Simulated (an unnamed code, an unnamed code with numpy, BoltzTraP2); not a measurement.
# InP: deformation potentials from strained cells, part 2 of 2

Wanted: volume and shear deformation potentials of InP, with elastic constants from the same runs.

unnamed code; DFT LDA, scalar-relativistic, plane waves, PAW.

So far. Step 7 (Strained cell: along z, -0.5 %): The run ends at a pressure of -0.87 GPa.

The database entry behind the starting cell differs from later determinations by our own check (0.1 to 0.3 % short, probably kX units), so it need not match the best structure at ambient conditions.

## (8) Strained cell: shear along [111], +0.5 %

A shear along [111] gives the trigonal potential and C44. The ions follow it, since the sublattices can shift against each other.

The cell differs from the one that the last finished run ended in (a 4.134 → 4.165 Å, b 4.134 → 4.165 Å, c 4.144 → 4.165 Å, α 59.9 → 59.3°, β 59.9 → 59.3°, γ 60.2 → 59.3°).

input.yaml

```yaml
crystal:
  lattice:
    - [0.029305, 2.9451525, 2.9451525]
    - [2.9451525, 0.029305, 2.9451525]
    - [2.9451525, 2.9451525, 0.029305]
  atoms:
    - { symbol: In, position: [0.0, 0.0, 0.0] }
    - { symbol: P, position: [0.75, 0.75, 0.75] }
kpoints:
  mp_grid: { grid: [8, 8, 8] }
hamiltonian:
  xc: lda
scf:
  occupations: { method: gaussian, width: 0.01 }
  n_extra_bands: 8
output:
  forces: true
  stress: true
  eigenvalues: true
  eigenstates: { kpoints: [[0.0, 0.0, 0.0], [0.0, 0.0, 0.0]] }
  write_potential: true
  volumetric_format: npy
relax:
  adjacent_minimum: "off"
  f_tol: 0.002
  max_steps: 30
```

Run with:

```console
$ dft run input.yaml --threads 4 --pin off --max-ram 9216MiB --backend cpu --events-out ev --progress --plain --runs-dir out
```

Numbers of over 12 decimals in the logs are rounded to 6 here.

Log:

```text
[...]
k-point 64: bands = [... 5 lower, -3.1148, 0.8678, 5.8131, 5.8131, 8.1777, 11.5158, 11.5158, 13.6556, ... 4 higher]
--- Relaxed structure (3 steps of the walk, 3 accepted, 0 SCFs on fresh bases) ---
  F+E_penalty+E_count = -6183.54511240 eV   max|allowed force component| = 5.828e-4 eV/Å
  atoms:
    - { symbol: In, position: [-0.000810542, -0.000810542, -0.000810542] }
    - { symbol: P, position: [0.750811, 0.750811, 0.750811] }
[key lines of the parts left out:]
SCF converged after 2 iterations
Free energy (F): -6183.545112 eV
Fermi energy:    6.998810 eV
P = ⅓ Tr σ = -1.2041 GPa (-12.041 kbar)
```

The job ended after 4 s (4 threads of Intel Xeon Platinum 8259CL at 2.50GHz (Skylake/Cascade Lake), shared host; peak memory 0.47 GiB).

From the run's Fermi level; bands 1 to 9 are filled. Levels at the listed points:

| k1 | k2 | k3 | band 7 (eV) | band 8 (eV) | band 9 (eV) | band 10 (eV) | band 11 (eV) | band 12 (eV) |
| --- | --- | --- | --- | --- | --- | --- | --- | --- |
| 0 | 0 | 0 | -0.322 | -0.2221 | -0.2221 | 0.2219 | 3.603 | 3.757 |
| 0 | 0 | 0 | -0.322 | -0.2221 | -0.2221 | 0.2219 | 3.603 | 3.757 |

The relaxation ends 0.5 meV an atom lower, with a largest force component of 5.8e-4 eV/Å.

## (9) Strained cell: shear along [111], -0.5 %

The same strain reversed: the difference of the two runs gives the linear term.

The cell differs from the one that the last finished run ended in (a 4.165 → 4.124 Å, b 4.165 → 4.124 Å, c 4.165 → 4.124 Å, α 59.3 → 60.7°, β 59.3 → 60.7°, γ 59.3 → 60.7°).

Edit input.yaml of step 8 so:

```diff
@@ -2,5 +2,5 @@
   lattice:
-    - [0.029305, 2.9451525, 2.9451525]
-    - [2.9451525, 0.029305, 2.9451525]
-    - [2.9451525, 2.9451525, 0.029305]
+    - [-0.029305, 2.9158475, 2.9158475]
+    - [2.9158475, -0.029305, 2.9158475]
+    - [2.9158475, 2.9158475, -0.029305]
   atoms:
```

Log:

```text
[...]
Crystal: 2 atoms, lattice volume = 50.329 Å³
Basis set: ecut = 420 eV, 959 PW (Γ)
Bands: 17, of which v1, the nominal top of the filled ones, is band 9 counted from 1 (8 counted from 0)
Symmetry: 6 space group operations
[...]
k-points: 65 of 512 (time reversal used)
[...]
k-point 64: bands = [... 5 lower, -3.0068, 0.9419, 5.6946, 5.6946, 7.9239, 11.3687, 11.3687, 13.6209, ... 4 higher]
--- Relaxed structure (3 steps of the walk, 3 accepted, 0 SCFs on fresh bases) ---
  F+E_penalty+E_count = -6183.54513057 eV   max|allowed force component| = 1.141e-3 eV/Å
  atoms:
    - { symbol: In, position: [0.000832502, 0.000832502, 0.000832502] }
    - { symbol: P, position: [0.749167, 0.749167, 0.749167] }
[key lines of the parts left out:]
SCF converged after 2 iterations
Free energy (F): -6183.545131 eV
Fermi energy:    7.012878 eV
P = ⅓ Tr σ = -1.2039 GPa (-12.039 kbar)
```

Wall time 4 s (4 threads); peak memory 0.47 GiB; 14 s of CPU time.

From the run's Fermi level; bands 1 to 9 are filled. Levels at the listed points:

| k1 | k2 | k3 | band 7 (eV) | band 8 (eV) | band 9 (eV) | band 10 (eV) | band 11 (eV) | band 12 (eV) |
| --- | --- | --- | --- | --- | --- | --- | --- | --- |
| 0 | 0 | 0 | -0.3002 | -0.3002 | -0.2085 | 0.2085 | 3.636 | 3.636 |
| 0 | 0 | 0 | -0.3002 | -0.3002 | -0.2085 | 0.2085 | 3.636 | 3.636 |

The relaxation ends 0.6 meV an atom lower, with a largest force component of 0.0011 eV/Å.

## (10) Deformation potentials

Levels of different cells share no zero. Differences between bands need none; single edges are taken against the potential at the nuclei and a deep semicore band.

This step: DFT LDA, scalar-relativistic, plane waves, PAW (unnamed code with numpy post-processing).

Numbers from this step:

```yaml
bulk_modulus: 65.7 GPa
conduction_volume_potential: -8.049 eV, from the deepest semicore band
valence_volume_potential: -2.616 eV, from the deepest semicore band
c11: 95.4 GPa
c12: 50.8 GPa
c44: 45 GPa
shear_deformation_potential_b: -1.599 eV (Bir-Pikus, valence band at Γ)
shear_deformation_potential_d: -3.688 eV (Bir-Pikus, valence band at Γ)
effective_acoustic_potentials: 8.05, 6.04 eV, electrons and holes, as the scattering model takes them: the volume part, with a shear part where a uniaxial potential or b and d were obtained; below cubic symmetry the r.m.s. over the strain directions that were run, each counted once
volume_deformation_potential_of_the_gap: -5.433 eV, dE_gap/dlnV
pressure_coefficient_of_the_gap: 82.7 meV/GPa
```

Central differences at +-0.005; hydro per unit volume strain; trig: xy = yz = xz; mean over a degenerate set; potential at the nuclei: smooth potential under a Gaussian of 0.2 Å, mean over atoms; neither reference gives absolute potentials. Deformation, by row:

| strain | band | point | kx (Å⁻¹) | ky (Å⁻¹) | kz (Å⁻¹) | dE/d(strain), from the electrostatic potential at the nuclei (eV) | the same from the deepest semicore band (eV) | lowest branch less the mean (eV) | highest branch less the mean (eV) |
| --- | --- | --- | --- | --- | --- | --- | --- | --- | --- |
| hydro | conduction | Γ | 0 | 0 | 0 | -6.359 | -8.049 | - | - |
| hydro | valence | Γ | 0 | 0 | 0 | -0.926 | -2.616 | 0 | 0 |
| zz | conduction | Γ | 0 | 0 | 0 | -6.372 | -8.056 | - | - |
| zz | valence | Γ | 0 | 0 | 0 | -0.932 | -2.616 | -3.197 | 1.599 |
| trig | conduction | Γ | 0 | 0 | 0 | -0.067 | -0.067 | - | - |
| trig | valence | Γ | 0 | 0 | 0 | 0.019 | 0.019 | -12.78 | 6.389 |

One per cent more volume, by uniform scaling, moves the gap of 0.48 eV by -54 meV.

## (11) Outcome

```
bulk modulus                            : 65.7 GPa
conduction volume potential             : -8.049 eV, from the deepest semicore band
valence volume potential                : -2.616 eV, from the deepest semicore band
C11                                     : 95.4 GPa
C12                                     : 50.8 GPa
C44                                     : 45 GPa
shear deformation potential b           : -1.599 eV (Bir-Pikus, valence band at Γ)
shear deformation potential d           : -3.688 eV (Bir-Pikus, valence band at Γ)
effective acoustic potentials           : 8.05, 6.04 eV, electrons and holes, as the scattering model takes them: the volume part, with a shear part where a uniaxial potential or b and d were obtained; below cubic symmetry the r.m.s. over the strain directions that were run, each counted once
volume deformation potential of the gap : -5.433 eV, dE_gap/dlnV
pressure coefficient of the gap         : 82.7 meV/GPa
```

**Reading.** The gap changes by -5.43 eV per unit of uniform volume strain, and by 83 meV per GPa of hydrostatic pressure. Uniform shrinking of the cell opens the gap. Differences between bands need no reference. Shifts of a single edge depend on the reference, and neither one used here is absolute. Spin–orbit coupling is left out, which can shift and split bands of the heavier elements. The cell is held at the given size, where this functional leaves a pressure of -1.2 GPa; gaps, masses and elastic constants belong to that cell.

[Launcher and loader lines and one remark on files are left out of these logs.]

[Logs are printed without paths, hosts, clocks, repeated set-up lines and the standing remarks that a program may print on its own settings, such as how far it seeks lower states.]

[Hosts, paths, dates, database ids (printed as entryN), source tags and the programs' standing remarks are cut or masked in the printed files.]
